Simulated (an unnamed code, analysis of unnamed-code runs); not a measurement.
**W_Na in Na2WO4 (Fd-3m), charge +4**

Wanted: the geometry of W_Na at charge +4 in Na2WO4 (Fd-3m), and the states that it brings. We take a cell of 56 host atoms with 1 Na taken out and 1 W put in.

Main program and level: unnamed code; plane-wave PAW DFT, PBEsol; relaxation and single points of a defect supercell at fixed charge in a uniform background.

**1. The starting structure**

The cell holds 56 atoms: 15 Na, 9 W and 32 O. Cell: a = 9.109 Å, b = 9.109 Å, c = 9.109 Å, α = 90.0°, β = 90.0°, γ = 90.0°. It derives from Na2WO4 (space group Fd-3m). Nearest the centre at fractional (0.875, 0.375, 0.625): W11 at 0.00 Å, O55 at 2.39 Å, O28 at 2.39 Å, O29 at 2.39 Å, O47 at 2.39 Å, O43 at 2.39 Å, O39 at 2.39 Å, Na3 at 3.22 Å. The cell carries charge +4.

The host's dielectric constants go in as inputs: 2.86 for the electrons alone, 6.10 with the ions, from a response run on this crystal (DFPT, PBEsol) at that run's own cell.

The cell's shortest repeat is 9.1 Å.

The total moment is held at 1 μB.

**2. Relaxation, PBEsol**

Each atom starts 0.05 Å or so off its site in a random direction: a symmetric start keeps its symmetry, and would miss off-centre moves and Jahn–Teller distortions. Forces are taken at the zone centre alone. The cell holds 4 electrons fewer than the neutral one, with a uniform background that keeps it neutral on the whole. The electron count is odd, so at least one spin is unpaired; this run locks the moment at 1 μB.

The input, qp4_M1.relax_smeared/input.yaml:

```yaml
crystal:
  lattice:
    - [9.10882359, 0.0, 0.0]
    - [0.0, 9.10882359, 0.0]
    - [0.0, 0.0, 9.10882359]
  atoms:
    - { symbol: Na, position: [0.125, 0.375, 0.375] }
    - { symbol: Na, position: [0.125, 0.875, 0.875] }
    - { symbol: Na, position: [0.625, 0.375, 0.875] }
    - { symbol: Na, position: [0.625, 0.875, 0.375] }
    - { symbol: Na, position: [0.375, 0.125, 0.375] }
    - { symbol: Na, position: [0.375, 0.625, 0.875] }
    - { symbol: Na, position: [0.875, 0.125, 0.875] }
    - { symbol: Na, position: [0.875, 0.625, 0.375] }
    - { symbol: Na, position: [0.375, 0.375, 0.125] }
    - { symbol: Na, position: [0.375, 0.875, 0.625] }
    - { symbol: W, position: [0.875, 0.375, 0.625] }
    - { symbol: Na, position: [0.875, 0.875, 0.125] }
    - { symbol: Na, position: [0.125, 0.125, 0.125] }
    - { symbol: Na, position: [0.125, 0.625, 0.625] }
    - { symbol: Na, position: [0.625, 0.125, 0.625] }
    - { symbol: Na, position: [0.625, 0.625, 0.125] }
    - { symbol: W, position: [0.25, 0.25, 0.75] }
    - { symbol: W, position: [0.25, 0.75, 0.25] }
    - { symbol: W, position: [0.75, 0.25, 0.25] }
    - { symbol: W, position: [0.75, 0.75, 0.75] }
    - { symbol: W, position: [0.0, 0.0, 0.5] }
    - { symbol: W, position: [0.0, 0.5, 0.0] }
    - { symbol: W, position: [0.5, 0.0, 0.0] }
    - { symbol: W, position: [0.5, 0.5, 0.5] }
    - { symbol: O, position: [0.36327612, 0.13672388, 0.63672388] }
    - { symbol: O, position: [0.36327612, 0.63672388, 0.13672388] }
    - { symbol: O, position: [0.86327612, 0.13672388, 0.13672388] }
    - { symbol: O, position: [0.86327612, 0.63672388, 0.63672388] }
    - { symbol: O, position: [0.13672388, 0.36327612, 0.63672388] }
    - { symbol: O, position: [0.13672388, 0.86327612, 0.13672388] }
    - { symbol: O, position: [0.63672388, 0.36327612, 0.13672388] }
    - { symbol: O, position: [0.63672388, 0.86327612, 0.63672388] }
    - { symbol: O, position: [0.13672388, 0.13672388, 0.86327612] }
    - { symbol: O, position: [0.13672388, 0.63672388, 0.36327612] }
    - { symbol: O, position: [0.63672388, 0.13672388, 0.36327612] }
    - { symbol: O, position: [0.63672388, 0.63672388, 0.86327612] }
    - { symbol: O, position: [0.36327612, 0.36327612, 0.86327612] }
    - { symbol: O, position: [0.36327612, 0.86327612, 0.36327612] }
    - { symbol: O, position: [0.86327612, 0.36327612, 0.36327612] }
    - { symbol: O, position: [0.86327612, 0.86327612, 0.86327612] }
    - { symbol: O, position: [0.38672388, 0.11327612, 0.11327612] }
    - { symbol: O, position: [0.38672388, 0.61327612, 0.61327612] }
    - { symbol: O, position: [0.88672388, 0.11327612, 0.61327612] }
    - { symbol: O, position: [0.88672388, 0.61327612, 0.11327612] }
    - { symbol: O, position: [0.11327612, 0.38672388, 0.11327612] }
    - { symbol: O, position: [0.11327612, 0.88672388, 0.61327612] }
    - { symbol: O, position: [0.61327612, 0.38672388, 0.61327612] }
    - { symbol: O, position: [0.61327612, 0.88672388, 0.11327612] }
    - { symbol: O, position: [0.11327612, 0.11327612, 0.38672388] }
    - { symbol: O, position: [0.11327612, 0.61327612, 0.88672388] }
    - { symbol: O, position: [0.61327612, 0.11327612, 0.88672388] }
    - { symbol: O, position: [0.61327612, 0.61327612, 0.38672388] }
    - { symbol: O, position: [0.38672388, 0.38672388, 0.38672388] }
    - { symbol: O, position: [0.38672388, 0.88672388, 0.88672388] }
    - { symbol: O, position: [0.88672388, 0.38672388, 0.88672388] }
    - { symbol: O, position: [0.88672388, 0.88672388, 0.38672388] }
  host:
    repeats: [1, 1, 1]
    atoms:
      - { symbol: Na, position: [0.125, 0.375, 0.375] }
      - { symbol: Na, position: [0.125, 0.875, 0.875] }
      # ... 54 more atoms of the perfect host
total_charge: 4
basis:
  ecutwfc: 420
  xc_grid: 2
hamiltonian:
  xc: pbesol
  pseudopotentials: { kind: paw, paw: { folder: soft_1 }, xc_functional: pbe }
kpoints:
  mp_grid: { grid: [1, 1, 1] }
magnetization:
  spin_polarized: true
  initial_magnetization: 1
  spin_locking: { lock_magnetization: hard }
scf:
  occupations: { method: fermi_dirac, width: 0.01 }
  max_iter: 60
output:
  forces: true
  charged_corrections:
    epsilon: 2.86
    static_epsilon: 6.1
    defect_position: [0.875, 0.375, 0.625]
relax:
  f_tol: 0.01
  max_steps: 80
  random_displacement: { amplitude: 0.05, seed: 38 }
checkpoint:
  write: "../qp4_M1.relax_smeared.run"
  compress: false
  write_wavefunctions: true
  write_every: 100000
```

The run is started by

```console
dft run input.yaml --threads 4 --pin off --max-ram 11304MiB --backend cpu --events-out ev --progress --plain --runs-dir out
```

Numbers of over 12 decimals in the logs are rounded to 6 here.

The program printed:

```text
[... repeated set-up lines and file paths are left out, and long positions are rounded to six places ...]
Engine: dft, aarch64-unknown-linux-gnu
Pseudopotentials: kind: paw
Pseudopotential: Na, paw, valence charge 9, recommended cutoff 420 eV (normal), soft_1/Na.paw
Pseudopotential: W, paw, valence charge 14, recommended cutoff 420 eV (normal), soft_1/W.paw
Pseudopotential: O, paw, valence charge 6, recommended cutoff 420 eV (normal), soft_1/O.paw
Functional definition: PBEsol
  exchange = pbesol_x
  correlation = pbesol_c
Crystal: 56 atoms, lattice volume = 755.765 Å³
Basis set: ecut = 420 eV, 14771 PW (Γ), exchange–correlation on 128×128×128 points (8 copies of the dense FFT grid, shifted against one another)
Bands: 281, of which v1, the nominal top of the filled ones, is band 225 counted from 1 (224 counted from 0)
Symmetry: 1 space group operations
k-points: 1
Non-local potential: Na, projectors of the file, l = 0: 3, l = 1: 2, l = 2: 1
Non-local potential: W, projectors of the file, l = 0: 3, l = 1: 2, l = 2: 2, l = 3: 1
Non-local potential: O, projectors of the file, l = 0: 2, l = 1: 2, l = 2: 1
PAW form: soft (Blöchl's): semilocal exchange-correlation on the pseudo side does not see the compensation charge
PAW frozen core: Na, regenerated for the run's functional, and the local potential with it (the file was generated under x = pbe(κ = 0.804, μ = 0.219515), c = pbe(β = 0.066725))
PAW frozen core: W, regenerated for the run's functional, and the local potential with it (the file was generated under x = pbe(κ = 0.804, μ = 0.219515), c = pbe(β = 0.066725))
PAW frozen core: O, regenerated for the run's functional, and the local potential with it (the file was generated under x = pbe(κ = 0.804, μ = 0.219515), c = pbe(β = 0.066725))
PAW one-centre angular grid: Na, 110 points (default); XC on 64 Gauss nodes
PAW one-centre angular grid: W, 590 points (default); XC on 64 Gauss nodes
PAW one-centre angular grid: O, 110 points (default); XC on 64 Gauss nodes
Initial density: superposition of atomic densities (chi_scale 0.1, normalization cell, long waves kept (reshape's long-wave potential 0.35 eV rms))
Starting moments: Σ|m| = 1 μB on 56 of 56 sites
Initial wavefunctions: pseudopotential atomic-orbital guess
Functional: x = pbesol(κ = 0.804, μ = 0.123457), c = pbesol(β = 0.046)
SCF iter   1: F=—  HF=-132431.240730 eV  |F-HF|=—  |Δ(HF+E_count)|=         —  Δρ=5.38e-2 (↑5.34e-2 ↓5.38e-2)  dr2=1.23e2  dr2_m=1.87e-1  M=1.000 μB ∫|m|=1.115 μB  β_m=0.30  ethr=3.10e-3  ⟨swp⟩=6.0  Hψ=1950  notcnv=0
preconditioner: auto → Resta (q_TF=auto, 2.502 Å⁻¹)  ε∞=4.4  [insulator: Δε(μ)=0.547 eV  Ē_g=11.670 eV  σ=0.010 eV  W_gap=1.00  n_scr=202 (ndim 8)  ℏωp=21.7 eV  f_vac=0.000  D(μ)=0.00/eV (n_scr^D=0)  ε∞_Penn≈4.4]
spin=Collinear: Resta preconditioning applied to the charge; magnetization (m = ρ↑ − ρ↓) channel mixes plain (no charge-response kernel on spin).
SCF iter   2: F=—  HF=-132443.245187 eV  |F-HF|=—  |Δ(HF+E_count)|=    1.20e1  Δρ=3.51e-2 (↑3.49e-2 ↓3.51e-2)  dr2=6.05e1  dr2_m=1.19e-1  M=1.000 μB ∫|m|=1.105 μB  β_m=0.60  ethr=3.10e-3  ⟨swp⟩=2.0  Hψ=1088  notcnv=0  defer=102
SCF iter   3: F=—  HF=-132459.202853 eV  |F-HF|=—  |Δ(HF+E_count)|=         —  Δρ=9.98e-3 (↑9.95e-3 ↓9.98e-3)  dr2=4.89e0  dr2_m=4.13e-2  M=1.000 μB ∫|m|=1.330 μB  β_m=0.60  ethr=3.10e-3  ⟨swp⟩=3.5  Hψ=1059  notcnv=0  defer=102
Mixer restart at iter 3: flushing history
SCF iter   4: F=—  HF=-132458.603394 eV  |F-HF|=—  |Δ(HF+E_count)|=   5.99e-1  Δρ=5.88e-3 (↑5.88e-3 ↓5.31e-3)  dr2=1.41e0  dr2_m=5.20e-2  M=1.000 μB ∫|m|=1.703 μB  β_m=0.80  ethr=1.09e-3  ⟨swp⟩=3.0  Hψ=676  notcnv=0  defer=101
SCF iter   5: F=—  HF=-132458.451683 eV  |F-HF|=—  |Δ(HF+E_count)|=   1.52e-1  Δρ=3.19e-3 (↑2.63e-3 ↓3.19e-3)  dr2=1.29e-1  dr2_m=3.31e-2  M=1.000 μB ∫|m|=2.011 μB  β_m=0.90  ethr=3.14e-4  ⟨swp⟩=2.5  Hψ=1023  notcnv=0  defer=101
SCF iter   6: F=—  HF=-132458.911598 eV  |F-HF|=—  |Δ(HF+E_count)|=         —  Δρ=8.59e-3 (↑8.59e-3 ↓6.87e-3)  dr2=2.10e-1  dr2_m=3.92e-1  M=1.000 μB ∫|m|=3.583 μB  β_m=1.00  ethr=2.87e-5  ⟨swp⟩=3.5  Hψ=1074  notcnv=0  defer=102  κ⁻¹=1.9e-2(r=2)
SCF iter   7: F=—  HF=-132458.742737 eV  |F-HF|=—  |Δ(HF+E_count)|=   1.69e-1  Δρ=3.19e-3 (↑3.19e-3 ↓1.57e-3)  dr2=1.07e-1  dr2_m=1.98e-2  M=1.000 μB ∫|m|=3.993 μB  β_m=0.90  ethr=1.11e-5  ⟨swp⟩=4.5  Hψ=1262  notcnv=0  defer=102
SCF iter   8: F=—  HF=-132458.765307 eV  |F-HF|=—  |Δ(HF+E_count)|=   2.26e-2  Δρ=1.96e-3 (↑1.96e-3 ↓1.21e-3)  dr2=4.24e-2  dr2_m=9.86e-3  M=1.000 μB ∫|m|=3.878 μB  β_m=0.87  ethr=1.11e-5  ⟨swp⟩=3.5  Hψ=1118  notcnv=0  defer=102
SCF iter   9: F=—  HF=-132458.769485 eV  |F-HF|=—  |Δ(HF+E_count)|=   4.18e-3  Δρ=9.86e-4 (↑9.86e-4 ↓5.62e-4)  dr2=5.99e-3  dr2_m=2.07e-3  M=1.000 μB ∫|m|=3.963 μB  β_m=0.94  ethr=9.45e-6  ⟨swp⟩=3.0  Hψ=1030  notcnv=0  defer=102
SCF iter  10: F=—  HF=-132458.770549 eV  |F-HF|=—  |Δ(HF+E_count)|=   1.06e-3  Δρ=4.44e-4 (↑4.44e-4 ↓2.63e-4)  dr2=1.17e-3  dr2_m=6.53e-4  M=1.000 μB ∫|m|=3.965 μB  β_m=0.97  ethr=1.33e-6  ⟨swp⟩=2.0  Hψ=1022  notcnv=0  defer=102
SCF iter  11: F=—  HF=-132458.770794 eV  |F-HF|=—  |Δ(HF+E_count)|=   2.44e-4  Δρ=3.18e-4 (↑3.18e-4 ↓1.07e-4)  dr2=1.22e-3  dr2_m=2.07e-4  M=1.000 μB ∫|m|=4.001 μB  β_m=0.98  ethr=2.60e-7  ⟨swp⟩=2.0  Hψ=1022  notcnv=0  defer=102
SCF iter  12: F=—  HF=-132458.770837 eV  |F-HF|=—  |Δ(HF+E_count)|=   4.32e-5  Δρ=1.32e-4 (↑1.32e-4 ↓9.44e-5)  dr2=2.00e-4  dr2_m=1.55e-5  M=1.000 μB ∫|m|=3.990 μB  β_m=0.88  ethr=2.60e-7  ⟨swp⟩=2.0  Hψ=888  notcnv=0  defer=102
SCF iter  13: F=—  HF=-132458.770868 eV  |F-HF|=—  |Δ(HF+E_count)|=   3.07e-5  Δρ=6.33e-5 (↑6.33e-5 ↓2.06e-5)  dr2=1.84e-5  dr2_m=8.24e-6  M=1.000 μB ∫|m|=3.990 μB  β_m=0.94  ethr=4.46e-8  ⟨swp⟩=2.0  Hψ=911  notcnv=0  defer=102
SCF iter  14: F=—  HF=-132458.770872 eV  |F-HF|=—  |Δ(HF+E_count)|=   4.71e-6  Δρ=2.05e-5 (↑2.05e-5 ↓1.11e-5)  dr2=3.10e-6  dr2_m=9.15e-7  M=1.000 μB ∫|m|=3.991 μB  β_m=0.97  ethr=4.09e-9  ⟨swp⟩=2.0  Hψ=1013  notcnv=0  defer=102
SCF iter  15: F=—  HF=-132458.770872 eV  |F-HF|=—  |Δ(HF+E_count)|=   2.54e-7  Δρ=8.81e-6 (↑8.81e-6 ↓4.69e-6)  dr2=5.15e-7  dr2_m=1.50e-7  M=1.000 μB ∫|m|=3.991 μB  β_m=0.99  ethr=6.91e-10  ⟨swp⟩=2.0  Hψ=805  notcnv=0  defer=102
SCF iter  16: F=—  HF=-132458.770873 eV  |F-HF|=—  |Δ(HF+E_count)|=   6.52e-8  Δρ=4.45e-6 (↑4.45e-6 ↓2.23e-6)  dr2=1.58e-7  dr2_m=3.84e-8  M=1.000 μB ∫|m|=3.991 μB  β_m=0.99  ethr=1.15e-10  ⟨swp⟩=2.0  Hψ=1013  notcnv=0  defer=102
[...]
relax step   1: F+E_penalty+E_count = -132458.77087205 eV  Δ(F+E_penalty+E_count) = +0.000e0 eV  max|allowed force component| = 6.993e0 eV/Å  Δτ_max = 0.0000 Å  (18 SCF iters, dr2 threshold 2.50e-6 eV, accepted)
[... the SCF cycles and remarks between the steps are left out from here to the last step ...]
relax step   2: F+E_penalty+E_count = -132465.04579524 eV  Δ(F+E_penalty+E_count) = -6.275e0 eV  max|allowed force component| = 4.086e0 eV/Å  Δτ_max = 0.1946 Å  (9 SCF iters, dr2 threshold 1.00e-4 eV, accepted)
relax step   3: F+E_penalty+E_count = -132468.43026668 eV  Δ(F+E_penalty+E_count) = -3.384e0 eV  max|allowed force component| = 1.834e0 eV/Å  Δτ_max = 0.2000 Å  (7 SCF iters, dr2 threshold 1.00e-4 eV, accepted)
relax step   4: F+E_penalty+E_count = -132469.04023864 eV  Δ(F+E_penalty+E_count) = -6.100e-1 eV  max|allowed force component| = 3.527e-1 eV/Å  Δτ_max = 0.1128 Å  (6 SCF iters, dr2 threshold 1.00e-4 eV, accepted)
relax step   5: F+E_penalty+E_count = -132469.07197374 eV  Δ(F+E_penalty+E_count) = -3.174e-2 eV  max|allowed force component| = 8.058e-2 eV/Å  Δτ_max = 0.0466 Å  (7 SCF iters, dr2 threshold 7.78e-6 eV, accepted)
relax step   6: F+E_penalty+E_count = -132469.08166567 eV  Δ(F+E_penalty+E_count) = -9.692e-3 eV  max|allowed force component| = 2.164e-2 eV/Å  Δτ_max = 0.0233 Å  (7 SCF iters, dr2 threshold 4.06e-7 eV, accepted)
SCF iter   1: F=—  HF=-132469.080429 eV  |F-HF|=—  |Δ(HF+E_count)|=         —  Δρ=1.90e-4 (↑1.81e-4 ↓1.90e-4)  dr2=7.04e-4  dr2_m=9.25e-7  M=1.000 μB ∫|m|=1.078 μB  β_m=0.65  ethr=1.42e-6  ⟨swp⟩=4.5  Hψ=1130  notcnv=0  defer=100
SCF iter   2: F=—  HF=-132469.081962 eV  |F-HF|=—  |Δ(HF+E_count)|=   1.53e-3  Δρ=7.75e-5 (↑7.44e-5 ↓7.75e-5)  dr2=1.30e-4  dr2_m=1.94e-7  M=1.000 μB ∫|m|=1.078 μB  β_m=0.65  ethr=1.57e-7  ⟨swp⟩=2.0  Hψ=682  notcnv=0  defer=100
SCF iter   3: F=—  HF=-132469.081912 eV  |F-HF|=—  |Δ(HF+E_count)|=   4.99e-5  Δρ=1.31e-5 (↑1.31e-5 ↓1.31e-5)  dr2=5.57e-6  dr2_m=3.48e-9  M=1.000 μB ∫|m|=1.078 μB  β_m=0.66  ethr=2.90e-8  ⟨swp⟩=2.0  Hψ=908  notcnv=0  defer=100
SCF iter   4: F=—  HF=-132469.081912 eV  |F-HF|=—  |Δ(HF+E_count)|=   7.11e-7  Δρ=5.70e-6 (↑5.68e-6 ↓5.70e-6)  dr2=9.98e-7  dr2_m=1.42e-9  M=1.000 μB ∫|m|=1.078 μB  β_m=0.83  ethr=1.24e-9  ⟨swp⟩=2.0  Hψ=908  notcnv=0  defer=100
SCF iter   5: F=—  HF=-132469.081912 eV  |F-HF|=—  |Δ(HF+E_count)|=   3.52e-7  Δρ=1.21e-6 (↑1.21e-6 ↓1.19e-6)  dr2=4.72e-8  dr2_m=1.30e-10  M=1.000 μB ∫|m|=1.078 μB  β_m=0.90  ethr=2.22e-10  ⟨swp⟩=2.0  Hψ=767  notcnv=0  defer=100
SCF iter   6: F=-132469.081912 eV  HF=-132469.081912 eV  |F-HF|=1.89e-8  |Δ(HF+E_count)|=   4.20e-8  Δρ=7.97e-7 (↑7.97e-7 ↓7.69e-7)  dr2=2.59e-8  dr2_m=2.25e-11  M=1.000 μB ∫|m|=1.078 μB  ethr=1.05e-11  ⟨swp⟩=1.0  Hψ=1479  notcnv=0
SCF 7 converged in 6 iterations: F = -132469.081912 eV  dr2 = 2.59e-8
relax step   7: F+E_penalty+E_count = -132469.08191204 eV  Δ(F+E_penalty+E_count) = -2.464e-4 eV  max|allowed force component| = 7.041e-3 eV/Å  Δτ_max = 0.0038 Å  (6 SCF iters, accepted)
NSCF: frozen V_eff on 1 k-points
the band table was solved once a step of the walk had ended and its energy, with any forces and stress, was formed, with the checks that follow a solve (2080 applications of the Hamiltonian). They found nothing against the state; [...]
SCF converged after 6 iterations
Stability checked in part: among states of this total moment the steps that led to this state did not find it unstable. No probe was made; neither looks for a lower state of another moment (fixed_total_moment; see scf.lower_state_search)
Magnetization: 1.0000 μB (225.0000 up, 224.0000 down)
Absolute magnetization: 1.0846 μB (∫|ρ↑−ρ↓|, with the PAW one-centre terms)
Spin contamination: 0.0022 ħ² per cell (⟨S²⟩ above its minimum at these occupations)
Per-site moments (μB) at R_I (Å): [(0.000132412, 0.943104), (5.316618091606586e-5, 0.965019), (0.00013214, 0.943068), [... 53 left out ...]
Free energy (F): -132469.081912 eV
Harris-Foulkes:  -132469.081912 eV  (|F-HF|=1.89e-8)
Internal energy: -132469.081912 eV  (E = F + TS)
E sigma→0 (E₀):  -132469.081912 eV
Fermi energy:    7.060779 (↑ 7.060779, ↓ 6.222574) eV
--- Per-component energies (eV) ---
  E_band       = -5879.076332
  E_kinetic    = 10767.912860
  E_local      = -42160.518344  (includes V_loc(G=0)·N_el)
  E_nonlocal   = 5662.015773
  E_hartree    = 14886.616682
  E_xc         = -5143.768860
  E_vxc        = -5610.489122  (∫ρ·V_xc dr)
  E_paw        = -85321.929411  (= ΣΔE_a)
  E_vpaw       = -4311.257682  (= ΣTr[D̂ρ^β])
  E_aug_tail   = 0.026252  (compensation charges beyond the density's cutoff)
  E_ewald      = -31163.383203
  E_core_change = 3.946340  (= ΣΔE_core)
  E_smearing   = -0.000000  (= −TS)
  E_closure    = 0.000000  (closes the sum)
  E_deformation_potential = 57.878285  (in the stress; not in F)
  Σ components = -132469.081912   (vs F -132469.081912, Δ=0.00e0)
--- Forces (eV/Å), atoms counted from 1 ---
  atom   1  Na     0.00145348    -0.00029008    -0.00069245
  atom   2  Na     0.00060933     0.00018882    -0.00026692
  atom   3  Na    -0.00095583     0.00024746     0.00075843
  [... 3 atoms left out ...]
  atom   7  Na    -0.00046782     0.00021554     0.00029081
  [... 3 atoms left out ...]
  atom  11  W      0.00020580     0.00140584    -0.00109691
  [... 2 atoms left out ...]
  atom  14  Na     0.00210883     0.00124193     0.00024930
  [... 13 atoms left out ...]
  atom  28  O      0.00049192    -0.00629929     0.00065831
  atom  29  O     -0.00631013     0.00064045    -0.00060851
  [... 9 atoms left out ...]
  atom  39  O      0.00106808    -0.00041605     0.00576565
  [... 3 atoms left out ...]
  atom  43  O     -0.00071296     0.00500795     0.00053782
  [... 3 atoms left out ...]
  atom  47  O      0.00617450    -0.00063498     0.00203712
  [... 7 atoms left out ...]
  atom  55  O     -0.00216273    -0.00061650    -0.00704095
  [... 1 atom left out ...]
  max |Σ_I F_I| component: 7.52e-5 eV/Å
--- Charged-cell corrections in eV (Makov–Payne, q = +4.000 e, ε = 6.100) ---
  F (periodic)     = -132469.081912  (uncorrected; the corrections below are reported, never added to it)
  E_corr1          = +5.882400  (monopole, q²α_M/2εL)
  F Makov-Payne    = -132463.199512  (F + E_corr1; no measured alignment; for a localised charge, not one spread in a band: unchecked)
  no potential alignment in this run, which stands beside a crystal: run the host's input off dft write-host-input, and read the two finished runs by dft place-levels (neither reads a slab, a wire or a sheet, whose cell leaves a vacuum)
--- Band table (eV) ---
  k-point 0 ↑: bands = ["-69.6059", "-68.5736", "-68.5735", "-68.5734", [... 273 left out ...] "14.3296", "14.3592", "14.4979", "14.5404"]
  k-point 0 ↓: bands = ["-69.2662", "-68.5658", "-68.5657", "-68.5655", [... 273 left out ...] "14.3413", "14.3934", "14.5046", "14.5879"]
--- Relaxed structure (7 steps of the walk, 7 accepted, 0 SCFs on fresh bases) ---
  F+E_penalty+E_count = -132469.08191204 eV   max|allowed force component| = 7.041e-3 eV/Å
  atoms:
    - { symbol: Na, position: [0.136873, 0.384224, 0.362786] }
    - { symbol: Na, position: [0.132317, 0.875135, 0.882833] }
    - { symbol: Na, position: [0.612228, 0.366045, 0.887489] }
    [... 3 atoms left out ...]
    - { symbol: Na, position: [0.865538, 0.112755, 0.887497] }
    [... 3 atoms left out ...]
    - { symbol: W, position: [0.874581, 0.375112, 0.625152] }
    [... 2 atoms left out ...]
    - { symbol: Na, position: [0.136874, 0.637461, 0.616047] }
    [... 13 atoms left out ...]
    - { symbol: O, position: [0.866601, 0.592829, 0.633038] }
    - { symbol: O, position: [0.092281, 0.367202, 0.633097] }
    [... 9 atoms left out ...]
    - { symbol: O, position: [0.866652, 0.367201, 0.407447] }
    [... 3 atoms left out ...]
    - { symbol: O, position: [0.882571, 0.157427, 0.617204] }
    [... 3 atoms left out ...]
    - { symbol: O, position: [0.656884, 0.383046, 0.617153] }
    [... 7 atoms left out ...]
    - { symbol: O, position: [0.882522, 0.383092, 0.842846] }
    [... 1 atom left out ...]
```

Wall time 87 s (4 threads of Arm Neoverse V1, shared host); peak memory 1.5 GiB.

The steps of the relaxation:

```
step  energy less that of the first step (eV)  largest force component (eV/Å)
   1                                   0.0000                          6.9926
   2                                  -6.2749                          4.0863
   3                                  -9.6594                          1.8336
   4                                 -10.2694                          0.3527
   5                                 -10.3011                          0.0806
   6                                 -10.3108                          0.0216
   7                                 -10.3110                          0.0070
```

The atoms that moved most (Å, from the sites as typed, ahead of the random displacement, the mean shift of all atoms taken out):

```
atom      dx      dy      dz  length
 O39   0.034   0.035   0.401   0.404
 O28   0.034  -0.401  -0.035   0.404
 O29  -0.401   0.035  -0.034   0.404
 O47   0.401  -0.035   0.034   0.404
 O43  -0.034   0.401   0.035   0.404
 O55  -0.035  -0.034  -0.401   0.404
 Na3  -0.113  -0.083   0.113   0.179
 Na7  -0.082  -0.113   0.113   0.179
```

The largest force component ends at 0.0070 eV/Å, within the tolerance of 0.01 eV/Å. The energy fell by 10.31 eV, counted from the randomly displaced start.

Neighbours of W11 at the end:

```
atom  distance (Å)
 O43         1.986
 O55         1.986
 O47         1.986
 O29         1.986
 O39         1.986
 O28         1.986
Na15         3.380
Na14         3.380
 Na8         3.380
 Na1         3.380
 Na3         3.380
 Na7         3.381
```

(Part 1 of 2 ends here.)

[Logs are printed without paths, hosts, clocks, repeated set-up lines and the standing remarks that a program may print on its own settings, such as how far it seeks lower states.]

[Hosts, paths, dates, database ids (printed as entryN), source tags and the programs' standing remarks are cut or masked in the printed files.]

[A defect's name tells the site on which it was built; relaxed atoms can leave that site.]

[For some hosts the program warned that the k-mesh of the response run may be too coarse for force constants and the static dielectric constant; such warnings are not shown here.]
